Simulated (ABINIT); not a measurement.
# A GW chain in ABINIT: PtSe2 (P-3m1), part 2 of 3

How does a plane-wave GW calculation on PtSe2 (P-3m1) run from the first input to the gap?

ABINIT 10.8.3; PBE and many-body steps on it, plane waves. Known limits of the many-body steps: not at the basis limit; no spin polarisation; d states lean on the start; no spin-orbit coupling; coarse k mesh.

So far. Step 2 (Ground state): The gap is indirect, with the least direct gap 0.45 eV higher.

### Step 3. Bands along the symmetry lines

Level of this step: DFT, PBE, plane waves, norm-conserving pseudopotentials (ABINIT).

Levels along a band path, at the cheap level, show where the edges lie and whether the meshes to come will hold them.

Input file run.abi:

```
acell 3*1.0 Angstrom
rprim 
  3.717306547987 0.000000000003 0.000000000000
  -1.858653273996 3.219281904210 0.000000000000
  0.000000000000 0.000000000000 5.820074020000
ntypat 2
znucl 78 34
natom 3
typat 1 2 2
xred 
  0.000000000000 0.000000000000 0.000000000000
  0.666666666667 0.333333333333 0.774611840000
  0.333333333333 0.666666666667 0.225388160000
pp_dirpath "pseudos"
pseudos "Pt.upf, Se.upf"
ecut 48
iscf -2
irdden 1
kptopt 0
nkpt 75
kpt 
  0.00000000 0.00000000 0.00000000
  0.06250000 0.00000000 0.00000000
  0.12500000 0.00000000 0.00000000
  0.18750000 0.00000000 0.00000000
  0.25000000 0.00000000 0.00000000
  0.31250000 0.00000000 0.00000000
  0.37500000 0.00000000 0.00000000
  0.43750000 0.00000000 0.00000000
  0.50000000 0.00000000 0.00000000
  0.47916667 0.04166667 0.00000000
  0.45833333 0.08333333 0.00000000
  0.43750000 0.12500000 0.00000000
  0.41666666 0.16666666 0.00000000
  0.39583333 0.20833333 0.00000000
  0.37500000 0.25000000 0.00000000
  0.35416666 0.29166666 0.00000000
  0.33333333 0.33333333 0.00000000
  0.29166666 0.29166666 0.00000000
  0.25000000 0.25000000 0.00000000
  0.20833333 0.20833333 0.00000000
  0.16666666 0.16666666 0.00000000
  0.12500000 0.12500000 0.00000000
  0.08333333 0.08333333 0.00000000
  0.04166667 0.04166667 0.00000000
  0.00000000 0.00000000 0.00000000
  0.00000000 0.00000000 0.06250000
  0.00000000 0.00000000 0.12500000
  0.00000000 0.00000000 0.18750000
  0.00000000 0.00000000 0.25000000
  0.00000000 0.00000000 0.31250000
  0.00000000 0.00000000 0.37500000
  0.00000000 0.00000000 0.43750000
  0.00000000 0.00000000 0.50000000
  0.06250000 0.00000000 0.50000000
  0.12500000 0.00000000 0.50000000
  0.18750000 0.00000000 0.50000000
  0.25000000 0.00000000 0.50000000
  0.31250000 0.00000000 0.50000000
  0.37500000 0.00000000 0.50000000
  0.43750000 0.00000000 0.50000000
  0.50000000 0.00000000 0.50000000
  0.47916667 0.04166667 0.50000000
  0.45833333 0.08333333 0.50000000
  0.43750000 0.12500000 0.50000000
  0.41666666 0.16666666 0.50000000
  0.39583333 0.20833333 0.50000000
  0.37500000 0.25000000 0.50000000
  0.35416666 0.29166666 0.50000000
  0.33333333 0.33333333 0.50000000
  0.29166666 0.29166666 0.50000000
  0.25000000 0.25000000 0.50000000
  0.20833333 0.20833333 0.50000000
  0.16666666 0.16666666 0.50000000
  0.12500000 0.12500000 0.50000000
  0.08333333 0.08333333 0.50000000
  0.04166667 0.04166667 0.50000000
  0.00000000 0.00000000 0.50000000
  0.50000000 0.00000000 0.50000000
  0.50000000 0.00000000 0.43750000
  0.50000000 0.00000000 0.37500000
  0.50000000 0.00000000 0.31250000
  0.50000000 0.00000000 0.25000000
  0.50000000 0.00000000 0.18750000
  0.50000000 0.00000000 0.12500000
  0.50000000 0.00000000 0.06250000
  0.50000000 -0.00000000 0.00000000
  0.33333333 0.33333333 0.50000000
  0.33333333 0.33333333 0.43750000
  0.33333333 0.33333333 0.37500000
  0.33333333 0.33333333 0.31250000
  0.33333333 0.33333333 0.25000000
  0.33333333 0.33333333 0.18750000
  0.33333333 0.33333333 0.12500000
  0.33333333 0.33333333 0.06250000
  0.33333333 0.33333333 0.00000000
istwfk *1
nband 40
nbdbuf 2
tolwfr 1e-08
nstep 40
prtwf 0
prtvol 0
indata_prefix "in"
outdata_prefix "out"
tmpdata_prefix "tmp"
```

On the command line:

```console
OMP_NUM_THREADS=1 mpirun -n 4 abinit run.abi > log
```

Numbers of over 12 decimals in the logs are rounded to 6 here.

Output:

```text
.Version 10.8.3 of ABINIT. v10.8.2 released Aug 2026.

 Symmetries : space group P-3 m 1 (#164); Bravais hP (primitive hexag.)
[... echo of the input left out ...]
== DATASET  1 ==================================================================
-   mpi_nproc: 4, omp_nthreads: 1 (-1 if OMP is not activated)

--- !DatasetInfo
iteration_state: {dtset: 1, }
dimensions: {natom: 3, nkpt: 75, mband: 40, nsppol: 1, nspinor: 1, nspden: 1, mpw: 7494, }
cutoff_energies: {ecut:  48.0, pawecutdg:  -1.0, }
electrons: {nelect:   6.60000000E+01, charge:   0.00000000E+00, occopt:   1.00000000E+00, tsmear:   1.00000000E-02, }

 Real(R)+Recip(G) space primitive vectors, cartesian coordinates (Bohr,Bohr^-1):
 R(1)=  7.0246913  0.0000000  0.0000000  G(1)=  0.1423550  0.0821887  0.0000000
 R(2)= -3.5123457  6.0835611  0.0000000  G(2)=  0.0000000  0.1643774  0.0000000
 R(3)=  0.0000000  0.0000000 10.9983459  G(3)=  0.0000000  0.0000000  0.0909228
 Unit cell volume ucvol=  4.7001584E+02 bohr^3
 Angles (23,13,12)=  9.00000000E+01  9.00000000E+01  1.20000000E+02 degrees

 getcut: wavevector=  0.0000  0.0000  0.0000  ngfft=  45  45  72
         ecut(hartree)=     48.000   => boxcut(ratio)=   2.00835

--- Pseudopotential description ------------------------------------------------
- Pt Generated using ONCVPSP code by D. R. Hamann
- 78.00000  18.00000  171031                  znucl, zion, pspdat
12 -101130 3 -1 1374                          pspcod,pspxc,lmax,lloc,mmax
     nproj     2     2     2     2
  pspatm : epsatm=   26.54007382
         --- l  ekb(1:nproj) -->
             0   17.920611    1.727790
             1    8.059970    1.211854
             2    2.390249    0.351545
[...]
pspatm: atomic psp has been read  and splines computed

- Se Generated using ONCVPSP code by D. R. Hamann
- 34.00000  24.00000  171031                  znucl, zion, pspdat
12 -101130 2 -1 1214                          pspcod,pspxc,lmax,lloc,mmax
     nproj     2     2     2     0
  pspatm : epsatm=   25.39064422
         --- l  ekb(1:nproj) -->
[...]
pspatm: atomic psp has been read  and splines computed

--------------------------------------------------------------------------------

================================================================================
 prteigrs : about to open file out_EIG
 Non-SCF case, kpt    1 (  0.00000  0.00000  0.00000), residuals and eigenvalues=
  6.02E-09  2.66E-09  3.29E-09  2.75E-09  3.83E-09  1.50E-09  9.16E-09  1.78E-09
  3.99E-09  4.51E-09  3.95E-09  7.81E-09  5.46E-09  4.63E-09  3.48E-09  4.96E-09
  7.71E-09  5.25E-09  4.79E-09  4.80E-09  9.98E-09  3.06E-09  6.70E-09  8.85E-09
[...]
-7.4005E+00 -7.4005E+00 -5.1764E+00 -5.1764E+00 -5.1764E+00 -5.1764E+00
 -5.1750E+00 -5.1750E+00 -3.3877E+00 -1.7026E+00 -1.7026E+00 -1.7006E+00
 -1.5076E+00 -1.5076E+00 -1.5076E+00 -1.5076E+00 -1.5064E+00 -1.5064E+00
[...]
Non-SCF case, kpt    3 (  0.12500  0.00000  0.00000), residuals and eigenvalues=
[...]
4.6282E-01  5.2531E-01  5.6831E-01  6.2533E-01
[...]
Non-SCF case, kpt   74 (  0.33333  0.33333  0.06250), residuals and eigenvalues=
[...]
Non-SCF case, kpt   75 (  0.33333  0.33333  0.00000), residuals and eigenvalues=
[...]
3.6573E-02  5.5774E-02  5.5775E-02  1.0536E-01  1.0536E-01  1.4157E-01
  1.6022E-01  2.0475E-01  2.0475E-01  2.8301E-01  2.8301E-01  4.2938E-01
[...]
--- !ResultsGS
iteration_state: {dtset: 1, }
comment   : Summary of ground state results
lattice_vectors:
- [  7.0246913,   0.0000000,   0.0000000, ]
- [ -3.5123457,   6.0835611,   0.0000000, ]
- [  0.0000000,   0.0000000,  10.9983459, ]
lattice_lengths: [   7.02469,    7.02469,   10.99835, ]
lattice_angles: [ 90.000,  90.000, 120.000, ] # degrees, (23, 13, 12)
lattice_volume:   4.7001584E+02
convergence: {deltae:  0.000E+00, res2:  0.000E+00, residm:  9.994E-09, diffor:  0.000E+00, }
etotal    :  -8.07159599E+02
entropy   :   0.00000000E+00
fermie    :   2.55706604E-01
cartesian_stress_tensor: null
pressure_GPa: null
xred      :
- [  0.0000E+00,   0.0000E+00,   0.0000E+00, Pt]
- [  6.6667E-01,   3.3333E-01,   7.7461E-01, Se]
- [  3.3333E-01,   6.6667E-01,   2.2539E-01, Se]
cartesian_forces: null
force_length_stats: {min: null, max: null, mean: null, }

 Integrated electronic density in atomic spheres:
 ------------------------------------------------
 Atom  Sphere_radius  Integrated_density
[...]
================================================================================

 ----iterations are completed or convergence reached----

 Mean square residual over all n,k,spin=   49.061E-10; max=  99.942E-10
 reduced coordinates (array xred) for    3 atoms
[...]
0.666666666667      0.333333333333      0.774611840000
       0.333333333333      0.666666666667      0.225388160000

 cartesian coordinates (angstrom) at end:
[...]
2      1.858653     1.073094     4.508298
    3     -1.67e-12     2.146188     1.311776
 length scales=  1.889726125908  1.889726125908  1.889726125908 bohr
              =  1.000000000000  1.000000000000  1.000000000000 angstroms
 prteigrs : about to open file out_EIG
 Eigenvalues (hartree) for nkpt=  75  k points:
 kpt#   1, nband= 40, wtk=  1.00000, kpt=  0.0000  0.0000  0.0000 (reduced coord)
[...]
kpt#   2, nband= 40, wtk=  1.00000, kpt=  0.0625  0.0000  0.0000 (reduced coord)
[...]
kpt#   3, nband= 40, wtk=  1.00000, kpt=  0.1250  0.0000  0.0000 (reduced coord)
[...]
kpt#  74, nband= 40, wtk=  1.00000, kpt=  0.3333  0.3333  0.0625 (reduced coord)
[...]
kpt#  75, nband= 40, wtk=  1.00000, kpt=  0.3333  0.3333  0.0000 (reduced coord)
[...]
0.03657    0.05577    0.05578    0.10536    0.10536    0.14157    0.16022    0.20475
   0.20475    0.28301    0.28301    0.42938    0.55956    0.60052    0.60052    0.62808

== END DATASET(S) ==============================================================
================================================================================

 -outvars: echo values of variables after computation  --------
            nband          40
             nkpt          75
          spgroup         164
 [... the other variables as echoed above ...]

 Calculation completed.
```

Wall time 2.5 min (4 MPI ranks of Arm Neoverse V1, shared host); peak memory 0.64 GiB; 10 min of CPU time.

This step gave:

```yaml
gap: 0.6014 eV
k_of_the_valence_top: 0.0417, 0.0417, 0
k_of_the_conduction_bottom: 0.2917, 0.2917, 0
least_direct_gap: 1.230 eV
```

The gap is 0.601 eV, −0.141 eV from the run before at this level.

Electronic bands along the path, in eV, zero at the top of the highest filled band:

| point | band 30 | band 31 | band 32 | band 33 | band 34 | band 35 | band 36 | band 37 |
| --- | --- | --- | --- | --- | --- | --- | --- | --- |
| Γ | -2.11 | -0.57 | -0.57 | -0.03 | 2.23 | 2.23 | 4.21 | 4.70 |
| halfway | -2.88 | -1.44 | -1.04 | -0.78 | 1.31 | 2.07 | 5.20 | 6.54 |
| M | -2.86 | -2.64 | -2.55 | -2.50 | 1.42 | 2.35 | 4.67 | 5.86 |
| halfway | -2.95 | -2.88 | -2.09 | -1.39 | 1.19 | 1.28 | 4.84 | 7.29 |
| K | -3.14 | -2.63 | -1.42 | -1.42 | 0.71 | 0.71 | 4.69 | 8.23 |
| halfway | -2.89 | -1.68 | -1.59 | -0.27 | 1.05 | 1.72 | 5.68 | 7.29 |
| Γ | -2.11 | -0.57 | -0.57 | -0.03 | 2.23 | 2.23 | 4.21 | 4.70 |
| halfway | -2.12 | -0.81 | -0.63 | -0.63 | 2.36 | 2.36 | 4.79 | 5.20 |
| A | -2.14 | -1.53 | -0.69 | -0.69 | 2.49 | 2.49 | 5.06 | 6.09 |
| halfway | -2.82 | -1.21 | -0.92 | -0.88 | 0.76 | 1.83 | 4.98 | 6.66 |
| L | -2.90 | -2.61 | -2.34 | -1.49 | 1.86 | 1.94 | 4.22 | 5.27 |
| halfway | -2.97 | -2.94 | -1.77 | -1.67 | 1.52 | 2.03 | 5.05 | 6.14 |
| H | -3.16 | -3.12 | -1.78 | -1.78 | 1.76 | 1.76 | 6.36 | 7.07 |
| halfway | -2.83 | -1.34 | -1.10 | -1.03 | 0.91 | 1.42 | 5.72 | 6.86 |
| A | -2.14 | -1.53 | -0.69 | -0.69 | 2.49 | 2.49 | 5.06 | 6.09 |
| jump to L | -2.90 | -2.61 | -2.34 | -1.49 | 1.86 | 1.94 | 4.22 | 5.27 |
| halfway | -2.90 | -2.62 | -2.44 | -1.98 | 1.78 | 2.10 | 4.10 | 5.72 |
| M | -2.86 | -2.64 | -2.55 | -2.50 | 1.42 | 2.35 | 4.67 | 5.86 |
| jump to H | -3.16 | -3.12 | -1.78 | -1.78 | 1.76 | 1.76 | 6.36 | 7.07 |
| halfway | -3.14 | -2.88 | -1.62 | -1.62 | 1.22 | 1.22 | 5.38 | 8.06 |
| K | -3.14 | -2.63 | -1.42 | -1.42 | 0.71 | 0.71 | 4.69 | 8.23 |

### Step 4. Empty states on the mesh, 3×3×2 mesh, 235 bands

The sums over transitions need many empty states on a uniform mesh; this step solves for them.

Input file run.abi:

```
acell 3*1.0 Angstrom
rprim 
  3.717306547987 0.000000000003 0.000000000000
  -1.858653273996 3.219281904210 0.000000000000
  0.000000000000 0.000000000000 5.820074020000
ntypat 2
znucl 78 34
natom 3
typat 1 2 2
xred 
  0.000000000000 0.000000000000 0.000000000000
  0.666666666667 0.333333333333 0.774611840000
  0.333333333333 0.666666666667 0.225388160000
pp_dirpath "pseudos"
pseudos "Pt.upf, Se.upf"
ecut 48
ngkpt 3 3 2
nshiftk 1
shiftk 0 0 0
kptopt 1
chksymbreak 0
iscf -2
irdden 1
istwfk *1
nband 235
nbdbuf 20
tolwfr 1e-09
nstep 60
prtvol 0
indata_prefix "in"
outdata_prefix "out"
tmpdata_prefix "tmp"
```

Output:

```text
.Version 10.8.3 of ABINIT. v10.8.2 released Aug 2026.

 Symmetries : space group P-3 m 1 (#164); Bravais hP (primitive hexag.)
[... echo of the input left out ...]
== DATASET  1 ==================================================================
-   mpi_nproc: 4, omp_nthreads: 1 (-1 if OMP is not activated)

--- !DatasetInfo
iteration_state: {dtset: 1, }
dimensions: {natom: 3, nkpt: 6, mband: 235, nsppol: 1, nspinor: 1, nspden: 1, mpw: 7482, }
cutoff_energies: {ecut:  48.0, pawecutdg:  -1.0, }
electrons: {nelect:   6.60000000E+01, charge:   0.00000000E+00, occopt:   1.00000000E+00, tsmear:   1.00000000E-02, }

 Real(R)+Recip(G) space primitive vectors, cartesian coordinates (Bohr,Bohr^-1):
 R(1)=  7.0246913  0.0000000  0.0000000  G(1)=  0.1423550  0.0821887  0.0000000
 R(2)= -3.5123457  6.0835611  0.0000000  G(2)=  0.0000000  0.1643774  0.0000000
 R(3)=  0.0000000  0.0000000 10.9983459  G(3)=  0.0000000  0.0000000  0.0909228
 Unit cell volume ucvol=  4.7001584E+02 bohr^3
 Angles (23,13,12)=  9.00000000E+01  9.00000000E+01  1.20000000E+02 degrees

 getcut: wavevector=  0.0000  0.0000  0.0000  ngfft=  45  45  72
         ecut(hartree)=     48.000   => boxcut(ratio)=   2.00835

--- Pseudopotential description ------------------------------------------------
- Pt Generated using ONCVPSP code by D. R. Hamann
- 78.00000  18.00000  171031                  znucl, zion, pspdat
12 -101130 3 -1 1374                          pspcod,pspxc,lmax,lloc,mmax
     nproj     2     2     2     2
  pspatm : epsatm=   26.54007382
         --- l  ekb(1:nproj) -->
             0   17.920611    1.727790
             1    8.059970    1.211854
             2    2.390249    0.351545
[...]
pspatm: atomic psp has been read  and splines computed

- Se Generated using ONCVPSP code by D. R. Hamann
- 34.00000  24.00000  171031                  znucl, zion, pspdat
12 -101130 2 -1 1214                          pspcod,pspxc,lmax,lloc,mmax
     nproj     2     2     2     0
  pspatm : epsatm=   25.39064422
         --- l  ekb(1:nproj) -->
[...]
pspatm: atomic psp has been read  and splines computed

--------------------------------------------------------------------------------

================================================================================
 prteigrs : about to open file out_EIG
 Non-SCF case, kpt    1 (  0.00000  0.00000  0.00000), residuals and eigenvalues=
  2.01E-10  2.11E-10  7.55E-10  6.75E-10  3.35E-10  4.53E-10  9.92E-10  6.83E-10
  9.05E-11  9.83E-10  7.53E-11  4.31E-10  1.81E-10  2.27E-10  1.95E-10  2.87E-10
  2.93E-10  2.21E-10  3.53E-10  3.07E-10  2.30E-10  1.70E-10  1.41E-10  1.81E-10
[...]
-7.4005E+00 -7.4005E+00 -5.1764E+00 -5.1764E+00 -5.1764E+00 -5.1764E+00
 -5.1750E+00 -5.1750E+00 -3.3877E+00 -1.7026E+00 -1.7026E+00 -1.7006E+00
 -1.5076E+00 -1.5076E+00 -1.5076E+00 -1.5076E+00 -1.5064E+00 -1.5064E+00
[...]
4.0601E+00  4.1334E+00  4.1334E+00  4.1478E+00  4.1489E+00  4.1555E+00
  4.1603E+00  4.2066E+00  4.2068E+00  4.2176E+00  4.2308E+00  4.2471E+00
  4.2503E+00
 prteigrs : prtvol=0 or 1, do not print more k-points.

--- !ResultsGS
iteration_state: {dtset: 1, }
comment   : Summary of ground state results
lattice_vectors:
- [  7.0246913,   0.0000000,   0.0000000, ]
- [ -3.5123457,   6.0835611,   0.0000000, ]
- [  0.0000000,   0.0000000,  10.9983459, ]
lattice_lengths: [   7.02469,    7.02469,   10.99835, ]
lattice_angles: [ 90.000,  90.000, 120.000, ] # degrees, (23, 13, 12)
lattice_volume:   4.7001584E+02
convergence: {deltae:  0.000E+00, res2:  0.000E+00, residm:  9.992E-10, diffor:  0.000E+00, }
etotal    :  -8.07159599E+02
entropy   :   0.00000000E+00
fermie    :   2.55706604E-01
cartesian_stress_tensor: null
pressure_GPa: null
xred      :
- [  0.0000E+00,   0.0000E+00,   0.0000E+00, Pt]
- [  6.6667E-01,   3.3333E-01,   7.7461E-01, Se]
- [  3.3333E-01,   6.6667E-01,   2.2539E-01, Se]
cartesian_forces: null
force_length_stats: {min: null, max: null, mean: null, }

 Integrated electronic density in atomic spheres:
 ------------------------------------------------
 Atom  Sphere_radius  Integrated_density
[...]
================================================================================

 ----iterations are completed or convergence reached----

 Mean square residual over all n,k,spin=   39.069E-11; max=  99.916E-11
 reduced coordinates (array xred) for    3 atoms
[...]
0.333333333333      0.666666666667      0.225388160000

 cartesian coordinates (angstrom) at end:
    1      0.000000     0.000000     0.000000
    2      1.858653     1.073094     4.508298
    3     -1.67e-12     2.146188     1.311776
 length scales=  1.889726125908  1.889726125908  1.889726125908 bohr
              =  1.000000000000  1.000000000000  1.000000000000 angstroms
 prteigrs : about to open file out_EIG
 Eigenvalues (hartree) for nkpt=   6  k points:
 kpt#   1, nband=235, wtk=  0.05556, kpt=  0.0000  0.0000  0.0000 (reduced coord)
[...]
3.98023    3.99205    4.03119    4.03292    4.03754    4.06011    4.06011    4.13337
   4.13338    4.14780    4.14894    4.15547    4.16027    4.20656    4.20684    4.21764
   4.23076    4.24711    4.25027
 prteigrs : prtvol=0 or 1, do not print more k-points.

== END DATASET(S) ==============================================================
================================================================================

 -outvars: echo values of variables after computation  --------
            nband         235
             nkpt           6
          spgroup         164
 [... the other variables as echoed above ...]

 Calculation completed.
```

Run time: 3.8 min. Hardware: 4 MPI ranks; peak memory 0.52 GiB.

This step gave:

```
gap                                                           : 0.7429 eV
k of the valence top                                          : 0, 0, 0
k of the conduction bottom                                    : 0.3333, 0.3333, 0
least direct gap                                              : 2.107 eV
k points computed                                             : 6
lowest point of the top converged band, above the valence top : 100.2688 eV
```

On this mesh the gap is 0.743 eV.

(Continued in part 3 of 3.)

[Paths, hosts, dates, memory and timing lines, banners, echoed tables and standing remarks are left out of the program output.]

[Logs are printed without paths, hosts, clocks, repeated set-up lines and the standing remarks that a program may print on its own settings, such as how far it seeks lower states.]

[Runs of the session that timed out or met a known fault of the program may be left out.]

[Hosts, paths, dates, database ids (printed as entryN), source tags and the programs' standing remarks are cut or masked in the printed files.]

[G0W0 gaps are taken among the corrected bands and points alone; a level outside them can change the order at an edge.]

[Where the unnamed code stands beside ABINIT at settings called matched, ABINIT's density can come from a denser mesh and the files from another edition; pairs whose starting gaps differed by over 0.03 eV were left out, so agreement reads better than it is.]
